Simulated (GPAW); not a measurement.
The O K edge of atom 3 in AlWO4 (Cmmm), with 1 Al at 1.89 Å and 2 W at 2.01 Å (distorted trigonal planar, site symmetry m2m), was computed in 2 ways: excited-electron core hole (neutral cell) and no core hole. Program and functional: GPAW, LDA, without spin-orbit coupling, Gaussian full width 0.9 eV up to 4 eV, rising linearly to 3.5 eV at 25 eV; cells of 6 and 30 atoms (the run without a hole in the smaller).

Each run is counted from its own lowest empty level or Fermi level and scaled to a mean of 1 over its first 20 eV.

```
E (eV)  run 1  run 2
  -2.0   0.00   0.00
  -1.0   0.01   0.01
   0.0   0.52   0.94
   1.0   0.69   1.24
   2.0   0.46   0.76
   3.0   0.16   0.05
   4.0   2.05   0.45
   5.0   1.09   1.79
   6.0   0.87   0.92
   7.0   1.17   0.68
   8.0   1.49   0.74
   9.0   1.93   0.96
  10.0   2.04   1.40
  11.0   2.13   1.83
  12.0   1.53   2.46
  13.0   0.78   1.88
  14.0   0.58   1.09
  15.0   0.50   0.75
  16.0   0.41   0.54
  17.0   0.40   0.45
  18.0   0.47   0.47
  19.0   0.57   0.53
  20.0   0.62   0.56
  21.0   0.61   0.56
  22.0   0.58   0.54
  23.0   0.54   0.50
  24.0   0.50   0.44
  25.0   0.50   0.41
  26.0   0.53   0.41
  27.0   0.56   0.43
  28.0   0.62   0.46
  29.0   0.73   0.49
  30.0   0.94   0.57
  31.0   1.18   0.73
  32.0   1.36   0.93
```

Which run is which?

Run 1: excited-electron core hole (neutral cell) (area from −2 to 6 eV 5.4, main maxima 0.5 eV (0.79), 4.3 eV (2.38), 10.9 eV (2.13) and 20.2 eV (0.62)). Run 2: no core hole (area from −2 to 6 eV 5.8, main maxima 0.5 eV (1.54), 4.9 eV (1.81), 12.1 eV (2.46) and 20.4 eV (0.56)). With each curve scaled to its own mean, the area from −2 to 6 eV with the hole is 5.4 against 5.8, and the centre of weight from −1 to 20 eV moves by -0.4 eV (first and strongest maxima below 20 eV: 0.5 eV (1.54), 4.9 eV (1.81) and 12.1 eV (2.46) without the hole, 0.5 eV (0.79), 4.3 eV (2.38) and 10.9 eV (2.13) with it); the shape changes all the same, by 51 % r.m.s.

Wall times of the underlying runs (GPAW, LDA, AlWO4, cutoff 500 eV), all on 4 MPI ranks of Arm Neoverse V2, shared host:

| run | atoms | k-mesh | spectrum's k-mesh | empty bands | core hole | wall time |
| --- | --- | --- | --- | --- | --- | --- |
| SCF | 6 | 6×6×9 | – | – | – | 13 s |
| core-level spectrum | 6 | 8×8×12 | 5×5×7 | 44 | – | 91 s |
| core-level spectrum | 30 | 3×3×3 | 4×3×4 | 204 | XCH | 14 min |

[Banner, clock and machine lines of the logs are left out without a mark of their own.]

[Logs are printed without paths, hosts, clocks, repeated set-up lines and the standing remarks that a program may print on its own settings, such as how far it seeks lower states.]

[Hosts, paths, dates, database ids (printed as entryN), source tags and the programs' standing remarks are cut or masked in the printed files.]

[Lists of maxima count a maximum above −3 eV only where it reaches 4 % of the highest in the window and stands out from its surroundings by 2 % of it (1.5 % where it reaches 55 %); shoulders and weaker maxima are passed over, and of the rest the first, up to two pre-edge ones and the few strongest are named.]
